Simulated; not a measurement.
# Bands by layer and vacuum level of the (211) face of bcc Li (12-atom slab), part 2 of 3

Wanted: the bands by layer, the work function or ionisation potential, and valence spectra of the (211) face of bcc Li (12-atom slab).

DFT, PBEsol, plane-wave PAW, default files, scalar-relativistic.

So far, work function, upper face (eV): step 3 (relaxation) 3.01.

### Step 4. Bands by layer

This is the main run. States are solved along the surface zone's path and weighed by where they lie along the normal, since photoemission sees the top layers.

Contents of input.yaml:

```yaml
crystal:
  lattice:
    - [5.8195156884, 0.0, 0.0]
    - [-7.4066563307, 2.5917898158, 0.0]
    - [0.0, 0.0, 28.759322983]
  atoms:
    - { symbol: Li, position: [0.0490568935, 0.0490568935, 0.761757778] }
    - { symbol: Li, position: [0.6313461862, 0.1313461862, 0.7175309956] }
    - { symbol: Li, position: [0.3983313758, 0.3983313758, 0.6697465483] }
    - { symbol: Li, position: [0.0507256972, 0.5507256972, 0.62211435] }
    - { symbol: Li, position: [0.75, 0.75, 0.574723546] }
    - { symbol: Li, position: [0.416666667, 0.916666667, 0.524907849] }
    - { symbol: Li, position: [0.083333333, 0.083333333, 0.475092151] }
    - { symbol: Li, position: [0.75, 0.25, 0.425276454] }
    - { symbol: Li, position: [0.4492743028, 0.4492743028, 0.37788565] }
    - { symbol: Li, position: [0.1016686242, 0.6016686242, 0.3302534517] }
    - { symbol: Li, position: [0.8686538138, 0.8686538138, 0.2824690044] }
    - { symbol: Li, position: [0.4509431065, 0.9509431065, 0.238242222] }
kpoints:
  mp_grid: { grid: [20, 20, 1] }
scf:
  occupations: { method: fermi_dirac, width: 0.05 }
  n_extra_bands: 15
hamiltonian:
  xc: pbesol
  pseudopotentials: { kind: paw }
output:
  forces: true
  write_potential: true
  volumetric_format: []
  efg: { contact_densities: true }
  dos:
    projected: true
    de: 0.05
    e_range: [-30, 12]
    method: { smearing: { sigma: 0.15, scheme: gaussian } }
  eigenstates:
    kpoints:
      - [0.5, 0.0, 0.0]
      - [0.45, 0.0, 0.0]
      - [0.4, 0.0, 0.0]
      - [0.35, 0.0, 0.0]
      - [0.3, 0.0, 0.0]
      - [0.25, 0.0, 0.0]
      # [... 28 more points ...]
      - [0.25, -0.25, 0.0]
      - [0.375, -0.375, 0.0]
    e_range: [-8.0, 4.0]
    unfold:
      supercell_matrix: [[1, 0, 0], [0, 1, 0], [0, 0, 1]]
      layers:
        axis: 3
        edges: [0.099157, 0.306361, 0.43188, 0.56812, 0.693638, 0.900842]
```

Run with:

```bash
> dft run input.yaml --threads 4 --pin off --max-ram 10240MiB --backend cpu --events-out ev --progress --plain --runs-dir out
```

Numbers of over 12 decimals in the logs are rounded to 6 here.

The log of the run:

```text
[...]
Crystal: 12 atoms, lattice volume = 433.776 Å³
Basis set: ecut = 420 eV, 8475 PW (Γ), FFT grids on a1+a2, −2a1−a2, a3, exchange–correlation on 48×72×400 points (8 copies of the dense FFT grid, shifted against one another)
Bands: 33, of which v1, the nominal top of the filled ones, is band 18 counted from 1 (17 counted from 0)
Symmetry: 4 space group operations
[...]
k-points: 121 of 400
[...]
SCF iter   1: F=—  HF=-2434.963035 eV  |F-HF|=—  |Δ(HF+E_count)|=         —  Δρ=1.28e-3  dr2=1.89e-2  ethr=1.77e-3  ⟨swp⟩=7.4  Hψ=23189  notcnv=0  defer=138
[...]
SCF iter   6: F=-2434.957086 eV  HF=-2434.957086 eV  |F-HF|=2.10e-8  |Δ(HF+E_count)|=   7.00e-8  Δρ=1.15e-6  dr2=3.68e-8  ethr=2.78e-10  ⟨swp⟩=18.3  Hψ=27794  notcnv=0
SCF 1 converged in 6 iterations: F = -2434.957086 eV  dr2 = 3.68e-8
[...]
SCF converged after 6 iterations
Free energy (F): -2434.957086 eV
[...]
Internal energy: -2434.909898 eV  (E = F + TS)
E sigma→0 (E₀):  -2434.933492 eV
Entropy (-TS):   -0.047188 eV (-3.932 meV/atom)
Fermi energy:    -0.640242 eV
[...]
--- Forces (eV/Å), atoms counted from 1 ---
  atom   1  Li     0.00046308    -0.00075621    -0.00566601
  atom   2  Li    -0.00057257     0.00093500     0.00392970
  atom   3  Li     0.00122009    -0.00199240     0.00118458
  atom   4  Li    -0.00084674     0.00138272    -0.00210172
  atom   5  Li    -0.00075616     0.00123480    -0.05358178
  atom   6  Li     0.00044493    -0.00072657    -0.03402343
  atom   7  Li    -0.00044493     0.00072657     0.03402343
  atom   8  Li     0.00075616    -0.00123480     0.05358178
  atom   9  Li     0.00084674    -0.00138272     0.00210172
  atom  10  Li    -0.00122009     0.00199240    -0.00118458
  atom  11  Li     0.00057257    -0.00093500    -0.00392970
  atom  12  Li    -0.00046308     0.00075621     0.00566601
  max |Σ_I F_I| component: 6.94e-18 eV/Å
[...]
atom   1  Li V_zz =    +0.069430   η = 0.5932   by run symmetry: allowed
            electrostatic potential = -158.498205 V   contact ρ = 93.346499 e/Å³
  atom   2  Li V_zz =    +0.047507   η = 0.3632   by run symmetry: allowed
            electrostatic potential = -159.071320 V   contact ρ = 93.270992 e/Å³
  atom   3  Li V_zz =    -0.017255   η = 0.4199   by run symmetry: allowed
            electrostatic potential = -159.275162 V   contact ρ = 93.248678 e/Å³
  atom   4  Li V_zz =    +0.006994   η = 0.1826   by run symmetry: allowed
            electrostatic potential = -159.237932 V   contact ρ = 93.262366 e/Å³
  atom   5  Li V_zz =    -0.007171   η = 0.2100   by run symmetry: allowed
            electrostatic potential = -159.198362 V   contact ρ = 93.256166 e/Å³
  atom   6  Li V_zz =    +0.002957   η = 0.2954   by run symmetry: allowed
            electrostatic potential = -159.160796 V   contact ρ = 93.254584 e/Å³
  atom   7  Li V_zz =    +0.002957   η = 0.2954   by run symmetry: allowed
            electrostatic potential = -159.160796 V   contact ρ = 93.254584 e/Å³
  atom   8  Li V_zz =    -0.007171   η = 0.2100   by run symmetry: allowed
            electrostatic potential = -159.198362 V   contact ρ = 93.256166 e/Å³
  atom   9  Li V_zz =    +0.006994   η = 0.1826   by run symmetry: allowed
            electrostatic potential = -159.237932 V   contact ρ = 93.262366 e/Å³
  atom  10  Li V_zz =    -0.017255   η = 0.4199   by run symmetry: allowed
            electrostatic potential = -159.275162 V   contact ρ = 93.248678 e/Å³
  atom  11  Li V_zz =    +0.047507   η = 0.3632   by run symmetry: allowed
            electrostatic potential = -159.071320 V   contact ρ = 93.270992 e/Å³
  atom  12  Li V_zz =    +0.069430   η = 0.5932   by run symmetry: allowed
            electrostatic potential = -158.498205 V   contact ρ = 93.346499 e/Å³
--- Band table (eV; the first three rows and the last of 121) ---
  k-point 0: bands = [... 14 lower, -3.4525, -2.8739, -2.1510, -1.3744, -0.5895, -0.3874, -0.1463, 0.2174, ... 11 higher]
  k-point 1: bands = [... 14 lower, -3.4103, -2.8315, -2.1079, -1.3298, -0.5445, -0.4249, -0.1879, 0.2476, ... 11 higher]
  k-point 2: bands = [... 14 lower, -3.2837, -2.7044, -1.9787, -1.1965, -0.5159, -0.4095, -0.2874, 0.2082, ... 11 higher]
  k-point 120: bands = [... 14 lower, -2.7364, -2.7364, -2.3084, -2.3084, -1.7299, -1.7299, -1.0344, -1.0344, ... 11 higher]
```

Wall time 39 s (4 threads of Arm Neoverse V1, shared host); peak memory 1.6 GiB; 2.6 min of CPU time.

Numbers from this step:

```
free energy                                    : -2434.9571 eV
energy at zero smearing                        : -2434.9335 eV
smearing term TS                               : 0.04719 eV
Fermi energy                                   : -0.6402 eV
share of occupied states in no projected shell : 0.0903 of the occupied states in the window
DOS at the Fermi level                         : 5.77 states/eV/cell
work function, upper face                      : 3.010 eV
work function, lower face                      : 3.010 eV
```

A(k,E), total over k along the path and E. Zero: Fermi level.

Values in eV⁻¹, 12 rows by 16 columns, each cell a mean:
```
3.03 2.56 0.90 2.18 4.30 1.60 3.81 2.28 1.61 3.90 3.86 3.58 1.10 3.07 3.45 1.94
1.44 2.36 1.65 1.52 2.39 2.13 1.80 0.39 1.48 3.45 2.06 2.27 1.96 2.04 1.85 0.36
2.09 3.18 2.15 2.07 2.63 2.59 3.81 2.47 2.36 2.63 2.27 3.05 2.26 2.34 2.30 1.95
3.63 2.87 2.69 3.14 3.22 3.49 4.57 3.00 3.09 1.57 4.25 3.71 2.93 3.23 3.22 2.50
2.89 2.61 3.54 2.86 1.40 1.86 1.78 2.53 2.63 1.50 2.10 3.28 3.65 1.96 2.16 3.16
0.50 1.89 3.27 1.65 1.34 1.71 0.76 3.25 1.79 1.99 0.55 0.57 2.08 1.48 1.48 3.34
0.09 0.17 0.83 2.15 1.88 1.83 0.11 2.29 2.39 1.19 0.10 0.10 1.15 2.00 1.92 2.67
0.04 0.06 0.12 0.98 1.80 0.44 0.05 0.20 0.32 0.12 0.05 0.05 0.14 1.38 1.68 0.44
0.03 0.04 0.05 0.10 0.15 0.07 0.03 0.07 0.07 0.05 0.03 0.03 0.05 0.12 0.14 0.09
0.02 0.02 0.03 0.05 0.05 0.04 0.02 0.04 0.04 0.03 0.02 0.02 0.03 0.05 0.05 0.04
0.01 0.02 0.02 0.03 0.03 0.02 0.02 0.03 0.02 0.02 0.01 0.02 0.02 0.03 0.03 0.03
0.01 0.01 0.02 0.02 0.02 0.02 0.01 0.02 0.02 0.01 0.01 0.01 0.02 0.02 0.02 0.02
```
Columns: k along the path (Å⁻¹) from 0 to 6.29 (not evenly spaced); rows upwards: E (eV) from -7.7 to 3.60.

A(k,E), top over k along the path and E. Zero: Fermi level.

Ten even steps from '0' (0.00 eV⁻¹) to '9' (1.09 eV⁻¹), each cell a mean:
```
465323455525987436767842355567
244200135224211137842420135311
335631134674100245632365343200
124479855435311656423346756631
246553344565689454434444343489
565445566655973563378755566533
854544665656766542367655665666
633555532344334532244665533455
233565333223125532331365323454
013464322233036323300033322345
000123322231046333200003322246
000002333330034332000001333334
000001333310001210000000233321
000000122100000000000000022200
000000000000000000000000000000
000000000000000000000000000000
000000000000000000000000000000
000000000000000000000000000000
000000000000000000000000000000
000000000000000000000000000000
000000000000000000000000000000
000000000000000000000000000000
```
Columns: k along the path (Å⁻¹) from 0 to 6.29 (not evenly spaced); rows upwards: E (eV) from -7.7 to 3.60.

A(k,E), middle over k along the path and E. Zero: Fermi level.

Values in eV⁻¹, 12 rows by 16 columns, each cell a mean:
```
0.70 0.61 0.19 0.30 0.87 0.24 0.92 0.41 0.20 0.80 1.02 0.83 0.21 0.53 0.60 0.24
0.29 0.39 0.14 0.14 0.37 0.27 0.39 0.07 0.17 0.70 0.40 0.45 0.20 0.24 0.26 0.04
0.43 0.70 0.36 0.37 0.60 0.54 0.82 0.27 0.40 0.55 0.47 0.65 0.43 0.51 0.44 0.12
0.82 0.64 0.62 0.66 0.60 0.75 1.05 0.62 0.65 0.33 0.95 0.83 0.67 0.64 0.64 0.49
0.66 0.61 0.81 0.62 0.28 0.41 0.41 0.57 0.59 0.31 0.50 0.76 0.81 0.42 0.47 0.72
0.12 0.42 0.74 0.34 0.26 0.37 0.17 0.77 0.40 0.46 0.13 0.14 0.49 0.29 0.29 0.76
0.02 0.04 0.21 0.50 0.44 0.42 0.03 0.53 0.56 0.28 0.02 0.02 0.28 0.46 0.45 0.63
0.01 0.01 0.03 0.24 0.41 0.12 0.01 0.05 0.08 0.03 0.01 0.01 0.03 0.33 0.39 0.11
0.01 0.01 0.01 0.02 0.04 0.02 0.01 0.02 0.02 0.01 0.01 0.01 0.01 0.03 0.03 0.02
0.00 0.01 0.01 0.01 0.01 0.01 0.00 0.01 0.01 0.01 0.00 0.00 0.01 0.01 0.01 0.01
0.00 0.00 0.00 0.01 0.01 0.00 0.00 0.01 0.01 0.00 0.00 0.00 0.00 0.01 0.01 0.01
0.00 0.00 0.00 0.00 0.00 0.00 0.00 0.00 0.00 0.00 0.00 0.00 0.00 0.00 0.00 0.00
```
Columns: k along the path (Å⁻¹) from 0 to 6.29 (not evenly spaced); rows upwards: E (eV) from -7.7 to 3.60.

Peaks of A(k,E) at the labelled points: for each region the eleven nearest the zero at most, each over 6 % of that point's highest, and the highest may be left out; weight and spread sum the levels within three half widths or 0.3 eV, so near peaks share levels. Peaks of the spectral function, the first 40 of 112 rows:

| point | weight on | E (eV) | A (1/eV) | weight near the peak | rms spread of levels (eV) |
| --- | --- | --- | --- | --- | --- |
| (½,0) | total | -0.34 | 7.186 | 5 | 0.16 |
| (½,0) | total | 0.02 | 5.072 | 7 | 0.289 |
| (½,0) | total | 0.74 | 2.949 | 2 | 0.178 |
| (½,0) | total | 1.5 | 2.454 | 1 | 0 |
| (½,0) | total | 2.36 | 2.433 | 1 | 0 |
| (½,0) | total | 3.2 | 4.529 | 2 | 0.006 |
| (½,0) | top | -0.26 | 0.876 | 0.818 | 0.238 |
| (½,0) | top | 0.18 | 1.076 | 0.879 | 0.22 |
| (½,0) | top | 0.38 | 1.104 | 0.977 | 0.244 |
| (½,0) | top | 0.74 | 0.732 | 0.602 | 0.175 |
| (½,0) | top | 1.5 | 0.482 | 0.193 | 0 |
| (½,0) | top | 2.36 | 0.508 | 0.21 | 0 |
| (½,0) | top | 3.2 | 0.822 | 0.355 | 0.005 |
| (½,0) | middle | -0.4 | 1.616 | 1.344 | 0.202 |
| (½,0) | middle | 0.02 | 1.693 | 1.621 | 0.255 |
| (½,0) | middle | 0.76 | 0.54 | 0.27 | 0.167 |
| (½,0) | middle | 1.5 | 0.483 | 0.196 | 0 |
| (½,0) | middle | 2.36 | 0.511 | 0.21 | 0 |
| (½,0) | middle | 3.2 | 1.093 | 0.493 | 0.005 |
| Γ | total | -2.82 | 2.686 | 2 | 0.21 |
| Γ | total | -2.24 | 2.493 | 1 | 0 |
| Γ | total | -1.52 | 2.424 | 1 | 0 |
| Γ | total | -0.74 | 2.469 | 1 | 0 |
| Γ | total | 0.24 | 3.836 | 3 | 0.181 |
| Γ | total | 0.48 | 3.582 | 4 | 0.3 |
| Γ | total | 0.88 | 3.697 | 3 | 0.231 |
| Γ | total | 1 | 3.607 | 2 | 0.097 |
| Γ | total | 1.76 | 4.595 | 2 | 0.028 |
| Γ | total | 2.8 | 6.17 | 5 | 0.195 |
| Γ | total | 3.04 | 6.158 | 5 | 0.203 |
| Γ | top | -3.24 | 0.46 | 0.445 | 0.248 |
| Γ | top | -2.82 | 0.567 | 0.386 | 0.207 |
| Γ | top | -2.24 | 0.563 | 0.231 | 0 |
| Γ | top | -1.52 | 0.517 | 0.214 | 0 |
| Γ | top | -0.74 | 0.556 | 0.229 | 0 |
| Γ | top | 0.06 | 0.747 | 0.523 | 0.201 |
| Γ | top | 0.5 | 0.628 | 0.798 | 0.341 |
| Γ | top | 0.88 | 0.903 | 0.676 | 0.215 |
| Γ | top | 1.76 | 1.013 | 0.449 | 0.028 |
| Γ | top | 2.78 | 0.893 | 0.577 | 0.173 |

* holds the states left over by the projection beside any projected weight of its own. The DOS by E, zero at the Fermi level; read off at these points; values in states/eV/cell:

```
E (eV)    total    Li 2s   Li 2p*
 -5.28        0        0        0
 -4.97        0        0        0
 -4.67        0        0        0
 -4.38        0        0        0
 -4.08        0        0        0
 -3.77  0.00118  0.00118        0
 -3.48    0.347    0.346   6.0e-4
 -3.17     1.42     1.42  0.00522
 -2.88     1.91     1.90   0.0129
 -2.58     2.50     2.47   0.0274
 -2.27     2.83     2.79   0.0485
 -1.98     3.38     3.30   0.0856
 -1.68     3.45     3.32    0.128
 -1.38     4.14     3.92    0.215
 -1.07     4.14     3.83    0.307
 -0.68     4.89     4.31    0.579
 -0.38     5.46     4.49    0.974
 -0.07     5.58     4.07     1.51
  0.03     5.84     3.99     1.85
  0.23     7.08     4.13     2.96
  0.33     7.39     3.89     3.50
  0.53     7.04     3.15     3.89
  0.82     6.57     2.35     4.22
  1.12     5.39     1.70     3.70
  1.43     5.41     1.64     3.78
  1.73     4.79     1.23     3.56
  2.02     3.73    0.881     2.85
  2.33     3.36    0.693     2.67
  2.62     2.43    0.382     2.04
  2.92     3.60    0.623     2.97
  3.23     6.52     2.30     4.22
  3.52     9.55     2.50     7.05
```

Sums over each group's atoms; a table of it gives point samples, which can step over narrow peaks. DOS of the group against E, zero at the Fermi level; values in states/eV:

```
E (eV)  other layers: Li 2s  middle: Li 2s  layer 2: Li 2s  layer 1: Li 2s  layer 3: Li 2s
 -5.22                    0              0               0               0               0
 -4.83                    0              0               0               0               0
 -4.42                    0              0               0               0               0
 -4.03                    0              0               0               0               0
 -3.42                0.315          0.131          0.0248         0.00902          0.0453
 -3.02                 1.05          0.247           0.125          0.0520           0.196
 -2.62                 1.37          0.459           0.226           0.118           0.272
 -2.23                 1.68          0.495           0.263           0.184           0.284
 -1.82                 1.94          0.523           0.288           0.237           0.271
 -1.43                 2.29          0.608           0.303           0.342           0.268
 -0.82                 2.36          0.739           0.350           0.385           0.297
 -0.42                 2.52          0.736           0.354           0.452           0.337
 -0.03                 2.32          0.618           0.327           0.422           0.340
  0.38                 2.12          0.560           0.331           0.384           0.309
  0.78                 1.39          0.344           0.223           0.223           0.194
  1.18                0.988          0.209           0.130           0.220           0.154
  1.57                0.804          0.183           0.103           0.230           0.112
  2.17                0.470         0.0842          0.0619           0.131          0.0684
  2.58                0.241         0.0446          0.0339          0.0615          0.0390
  2.98                0.500          0.121          0.0593          0.0836          0.0670
  3.38                 1.54          0.627           0.207           0.151           0.194
```

This run's widths, added to any smearing of the DOS itself: Gaussian 0.1 eV, Lorentzian 0.05 eV. Intensity against binding energy, zero at the Fermi level; values in % of the maximum within 13 eV:

| binding energy (eV) | 21.2 eV | 60 eV | 600 eV | 1486.7 eV | 5414.7 eV |
| --- | --- | --- | --- | --- | --- |
| -1.0 | 0.547 | 0.538 | 0.551 | 0.553 | 0.554 |
| -0.5 | 1.32 | 1.31 | 1.32 | 1.33 | 1.33 |
| 0.0 | 47.3 | 47.1 | 46.4 | 46.2 | 46.2 |
| 0.5 | 97.5 | 98.3 | 98.1 | 98.0 | 98.0 |
| 1.0 | 86.6 | 84.9 | 88.6 | 89.2 | 89.5 |
| 1.5 | 79.8 | 77.3 | 82.3 | 83.0 | 83.4 |
| 2.0 | 70.3 | 66.4 | 73.0 | 73.9 | 74.4 |
| 2.5 | 52.9 | 47.3 | 55.4 | 56.6 | 57.2 |
| 3.0 | 34.9 | 28.5 | 37.0 | 38.3 | 38.9 |
| 3.5 | 6.83 | 4.77 | 7.45 | 7.90 | 8.15 |
| 4.0 | 0.533 | 0.462 | 0.561 | 0.576 | 0.584 |
| 4.5 | 0.286 | 0.257 | 0.298 | 0.304 | 0.308 |
| 5.0 | 0.188 | 0.172 | 0.196 | 0.199 | 0.201 |

Maxima picked by a test of local sharpness, so broad peaks and shoulders can be missing; peaks within 0.45 eV of a curve's cut are left out. Valence peaks, by row:

```
photon energy (eV)  binding energy (eV)  height (% of the maximum within 13 eV)  main shell  its share (%)
              21.2                 1.25                                   87.71       Li 2s          99.12
              21.2                 0.35                                     100       Li 2s          97.08
                60                 1.25                                   86.43       Li 2s          99.74
                60                 0.35                                     100       Li 2s          99.16
               600                 1.25                                   89.99       Li 2s          99.98
               600                 0.65                                   97.61       Li 2s          99.97
               600                 0.35                                     100       Li 2s          99.95
              1487                 1.25                                   90.49       Li 2s          99.99
              1487                 0.65                                   97.62       Li 2s          99.98
              1487                 0.35                                     100       Li 2s          99.97
              5415                 1.25                                   90.78       Li 2s            100
              5415                 0.65                                   97.63       Li 2s            100
              5415                 0.35                                     100       Li 2s          99.99
```

(Part 2 of 3 ends here.)

[Logs are printed without paths, hosts, clocks, repeated set-up lines and the standing remarks that a program may print on its own settings, such as how far it seeks lower states.]

[Hosts, paths, dates, database ids (printed as entryN), source tags and the programs' standing remarks are cut or masked in the printed files.]

[Maps of the electrostatic potential energy from the program leave out the sawtooth potential of an applied field or a dipole correction, so their vacuum need not be flat; work functions include it.]
